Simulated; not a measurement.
# Effective band structure of Li3Sb with a Sb vacancy, part 3 of 3

Wanted: the spectral function A(k,E) of Li3Sb with a Sb vacancy along the parent's path. Spin–orbit coupling is left out of the bands throughout.

DFT, LDA, plane-wave PAW, default files, scalar-relativistic.

So far, gap on the path (eV): step 2 (the host crystal) 0.724.

The database entry behind the starting cell is an old determination (1937), so it need not match the best structure at ambient conditions.

## 5. Other settings

This step: DFT, LDA, plane-wave PAW, default files, scalar-relativistic; changed: scf.occupations.method = "methfessel_paxton", scf.occupations.width = 0.01, basis.ecutwfc = "500 eV".

Some settings are changed to see whether the read-outs move.

input.yaml reads:

```yaml
crystal:
  lattice:
    - [6.573, 0.0, 0.0]
    - [0.0, 6.573, 0.0]
    - [0.0, 0.0, 6.573]
  atoms:
    - { symbol: Sb, position: [0.5, 0.5, 0.0] }
    - { symbol: Sb, position: [0.5, 0.0, 0.5] }
    - { symbol: Sb, position: [0.0, 0.5, 0.5] }
    - { symbol: Li, position: [0.5, 0.5, 0.5] }
    - { symbol: Li, position: [0.0, 0.0, 0.5] }
    - { symbol: Li, position: [0.0, 0.5, 0.0] }
    - { symbol: Li, position: [0.5, 0.0, 0.0] }
    - { symbol: Li, position: [0.7433974852, 0.7433974852, 0.7433974852] }
    - { symbol: Li, position: [0.2566025148, 0.2566025148, 0.7433974852] }
    - { symbol: Li, position: [0.2566025148, 0.7433974852, 0.2566025148] }
    - { symbol: Li, position: [0.7433974852, 0.2566025148, 0.2566025148] }
    - { symbol: Li, position: [0.2566025148, 0.2566025148, 0.2566025148] }
    - { symbol: Li, position: [0.7433974852, 0.7433974852, 0.2566025148] }
    - { symbol: Li, position: [0.7433974852, 0.2566025148, 0.7433974852] }
    - { symbol: Li, position: [0.2566025148, 0.7433974852, 0.7433974852] }
kpoints:
  mp_grid: { grid: [4, 4, 4] }
scf:
  occupations: { method: methfessel_paxton, width: 0.01 }
  n_extra_bands: 17
hamiltonian:
  xc: lda
  pseudopotentials: { kind: paw }
output:
  forces: true
  stress: true
  eigenstates:
    kpoints:
      - [0.0, 0.0, 0.0]
      - [0.0, 0.25, 0.0]
      - [0.0, 0.5, 0.0]
      - [0.0, -0.25, 0.0]
      - [0.125, 0.0, 0.125]
      - [0.25, 0.0, 0.25]
      # [... 10 more points ...]
      - [0.5, 0.0, 0.0]
      - [0.25, 0.0, 0.0]
    e_range: [-9.0, 4.0]
    unfold: { supercell_matrix: [[-1, 1, 1], [1, -1, 1], [1, 1, -1]] }
basis:
  ecutwfc: "500 eV"
```

Launch:

```bash
$ dft run input.yaml --threads 2 --pin off --max-ram 6144MiB --backend cpu --events-out ev --progress --plain --runs-dir out
```

Elapsed: 17 s, on 2 threads of Arm Neoverse V1, shared host; peak memory 0.64 GiB.

Numbers from this step:

```yaml
free_energy: -21434.4091 eV
energy_at_zero_smearing: -21434.4091 eV
fermi_energy: 5.023 eV
pressure: -2.136 GPa
```

A(k,E), total over k along the path and E. Zero: Fermi level.

Ten even steps from '_' (0.0 eV⁻¹) to '@' (4.9 eV⁻¹), each cell a mean:
```
__--::______----::::--__**::______--__....__
--++::......____::--++----....__::____::__..
....______::______----..==**__--____::__..__
@@..::..::________....@@____==----==....__::
__--__..________....____--::++++--______..__
__::==..__..::::....==__::::____..____..::__
..____..::..____....__..__________..______::
____..________________________________..____
__________________..______..________________
____________________________----..__________
++::....::..........::++----::..--::______::
__::..____________..::__::________..::__..__
____::::::--____--..______________....==--::
______::..::++++..________....____::==----..
________..______..__________::::::....____..
____________________________________________
____________________________________________
____________________________________________
____________________________________________
____________________________________________
____________________________________________
____________________________________________
```
Columns: k along the path (Å⁻¹) from 0 to 4.29 (not evenly spaced); rows upwards: E (eV) from -8.7 to 3.59.

Peaks of A(k,E) at the labelled points: for each region the eleven nearest the zero at most, each over 6 % of that point's highest, less those above the energy where the solved bands run out; weight and spread sum the levels within three half widths or 0.3 eV, so near peaks share levels. Peaks of the spectral function, the first 40 of 54 rows:

```
point  weight on  E (eV)  A (1/eV)  weight near the peak  rms spread of levels (eV)
    Γ      total   -2.32     8.172                 1.481                      0.048
    Γ      total    0.06      2.98                 0.481                      0.012
    Γ      total    1.52     9.539                 3.215                       0.14
    Γ      total     1.8     10.99                 3.215                       0.14
    Γ      total    2.62      7.93                 1.232                          0
    X      total   -4.24     6.318                 0.994                          0
    X      total    -3.3     6.345                     1                          0
    X      total   -2.32     3.936                  0.84                      0.061
    X      total    -2.2     2.122                  0.84                      0.061
    X      total   -0.02     4.576                  0.84                      0.029
    X      total    1.52     3.194                 0.928                      0.139
    X      total     1.8      2.75                 0.928                      0.139
    X      total    2.62     3.773                 0.589                          0
    U      total    -3.7     1.945                 0.998                      0.068
    U      total   -3.04     0.885                 0.165                      0.057
    U      total   -2.68     0.489                 0.064                          0
    U      total   -2.28     2.991                 0.466                          0
    U      total   -1.36     1.502                 0.237                          0
    U      total       0     1.159                 0.178                          0
    U      total    0.42     0.948                 0.195                      0.084
    U      total    0.76     4.619                 0.844                      0.065
    U      total     1.6     1.047                 0.161                          0
    U      total    2.58       0.6                 0.106                      0.057
    U      total    3.48     5.702                 1.001                      0.053
    K      total    -3.7     1.945                 0.998                      0.068
    K      total   -3.04     0.885                 0.165                      0.057
    K      total   -2.68     0.489                 0.064                          0
    K      total   -2.28     2.991                 0.466                          0
    K      total   -1.36     1.502                 0.237                          0
    K      total       0     1.159                 0.178                          0
    K      total    0.42     0.948                 0.195                      0.084
    K      total    0.76     4.619                 0.844                      0.065
    K      total     1.6     1.047                 0.161                          0
    K      total    2.58       0.6                 0.106                      0.057
    K      total    3.48     5.702                 1.001                      0.053
    L      total   -5.02      1.61                  0.25                          0
    L      total    -4.4     4.744                  0.75                          0
    L      total      -2     5.157                   1.5                      0.085
    L      total   -1.84     5.052                   1.5                      0.085
    L      total    1.02       6.6                   1.5                      0.034
```

Levels are drawn here with a half width of 0.05 eV, so heights of A(k,E) don't compare between steps with other widths.

The free energy moves by 1.3 meV an atom against the base run.

## 6. What came out

```yaml
least_gap_of_the_main_run_on_its_meshes_and_path: under 0.05 eV or none
weight_of_the_stored_levels_near_the_edges_6_ev_each_way_at_most_held_by_levels_of_under_half_a_state: 47 %, in 11.7 levels a point
strongest_listed_peak_within_13_ev_of_the_zero_at_1486p7_ev: 9.8 eV binding, mostly Sb 5s
strongest_listed_peak_within_13_ev_of_the_zero_at_21p2_ev: 2.5 eV binding, mostly Sb 5p
```

**Reading.** In Li3Sb with a Sb vacancy, 25 % of the unfolded weight of the stored levels near the edges (6 eV each way at most) lies in levels of weight 0.8 or more, which follow one band of the small cell, and 47 % in levels under 0.5; close or degenerate levels can share a band's weight without a visible splitting, and the cell has no clear gap on its mesh. At 21.2 eV the valence spectrum has its highest listed peaks within 10.8 eV at 2.5 eV (Sb 5p), 3.4 eV (Sb 5p) and 4.2 eV (Sb 5p). At 1486.7 eV the valence spectrum has its highest listed peaks within 13 eV at 2.5 eV (Sb 5p), 3.4 eV (Sb 5p), 4.2 eV (Sb 5p) and 9.8 eV (Sb 5s), and the deeper Sb 4d line at 29.1 eV is higher still (without the spin–orbit splitting that a measurement shows). The shell named is the one with most of the intensity, cross sections included, not always the one with most states there. In the main run, from 1486.7 eV towards hard X-rays the Sb 5s share grows by 14 points, as its cross section falls more slowly with photon energy than those of the shells it gains on. Semilocal functionals put filled localised shells such as Sb 4d too near the top of the filled states. Spin–orbit coupling is left out, which matters for the heavy atoms here. Point labels of the unfolded spectra are those of the small cell's ideal zone; band tables of other cells use their own zones, and a strained cell shifts the points a little. One cell of 15 atoms and one direction of each star were sampled; over many such cells the split levels would merge into broadened bands.

[Logs are printed without paths, hosts, clocks, repeated set-up lines and the standing remarks that a program may print on its own settings, such as how far it seeks lower states.]

[Hosts, paths, dates, database ids (printed as entryN), source tags and the programs' standing remarks are cut or masked in the printed files.]

[Maps of the electrostatic potential energy from the program leave out the sawtooth potential of an applied field or a dipole correction, so their vacuum need not be flat; work functions include it.]
